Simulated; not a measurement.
Planning a GW calculation on AlH3 (R-3c).

It takes space group R-3c (No. 167, trigonal). Conventional cell: a = 4.449 Å, b = 4.449 Å, c = 11.804 Å, α = 90.00°, β = 90.00°, γ = 120.00°. Nearest to Al lie 6 H at 1.72 Å. H has 2 Al at 1.72 Å nearest. Farther neighbours are not listed.

```yaml
crystal:
  lattice:
    - [2.22465, 1.28440, 3.93457]
    - [-2.22465, 1.28440, 3.93457]
    - [0.00000, -2.56880, 3.93457]
  atoms:
    - { symbol: Al, position: [0.00000, 0.00000, 0.00000] }
    - { symbol: Al, position: [0.50000, 0.50000, 0.50000] }
    - { symbol: H, position: [0.87800, 0.62200, 0.25000] }
    - { symbol: H, position: [0.25000, 0.87800, 0.62200] }
    - { symbol: H, position: [0.62200, 0.25000, 0.87800] }
    - { symbol: H, position: [0.12200, 0.37800, 0.75000] }
    - { symbol: H, position: [0.75000, 0.12200, 0.37800] }
    - { symbol: H, position: [0.37800, 0.75000, 0.12200] }
```

The cell and positions come from the Crystallography Open Database and are kept as given unless a step says otherwise. PAW set soft_2, made with PBE.

Runs so far (start r2SCAN, default PAW files, 4×4×4 mesh). Times are wall times on 1 × NVIDIA H100 80GB HBM3 (shared by 3 runs) with 3 threads of AMD EPYC 7R13 (Zen 3), shared host, good to a factor of about two.

```csv
bands summed,cutoff (eV),gap on the mesh (eV),time
105,75,4.637,6.1 s
287,150,4.791,8.4 s
```

Q: What should the next rung give, with 611 bands and screening to 250 eV, and where is the limit?

The error falls about as one over the bands when the cutoff rises with them. A line through the two highest rungs given predicts 4.839 eV; the run gave 4.848 eV, close to it. The two highest rungs put the limit near 4.897 eV, the pair below near 4.880 eV; their difference is a rough measure of what is unsettled in bands and cutoff; the mesh is a separate error.

Gaps are over the mesh's points; an edge off the mesh would be missed. Limits: not at the basis limit.

[Paths, hosts, dates, memory and timing lines, banners, echoed tables and standing remarks are left out of the program output.]

[Logs are printed without paths, hosts, clocks, repeated set-up lines and the standing remarks that a program may print on its own settings, such as how far it seeks lower states.]

[Runs of the session that timed out or met a known fault of the program may be left out.]

[Cells called generated may have been cut or substituted from an entry of the Crystallography Open Database or the Materials Project.]

[Hosts, paths, dates, database ids (printed as entryN), source tags and the programs' standing remarks are cut or masked in the printed files.]
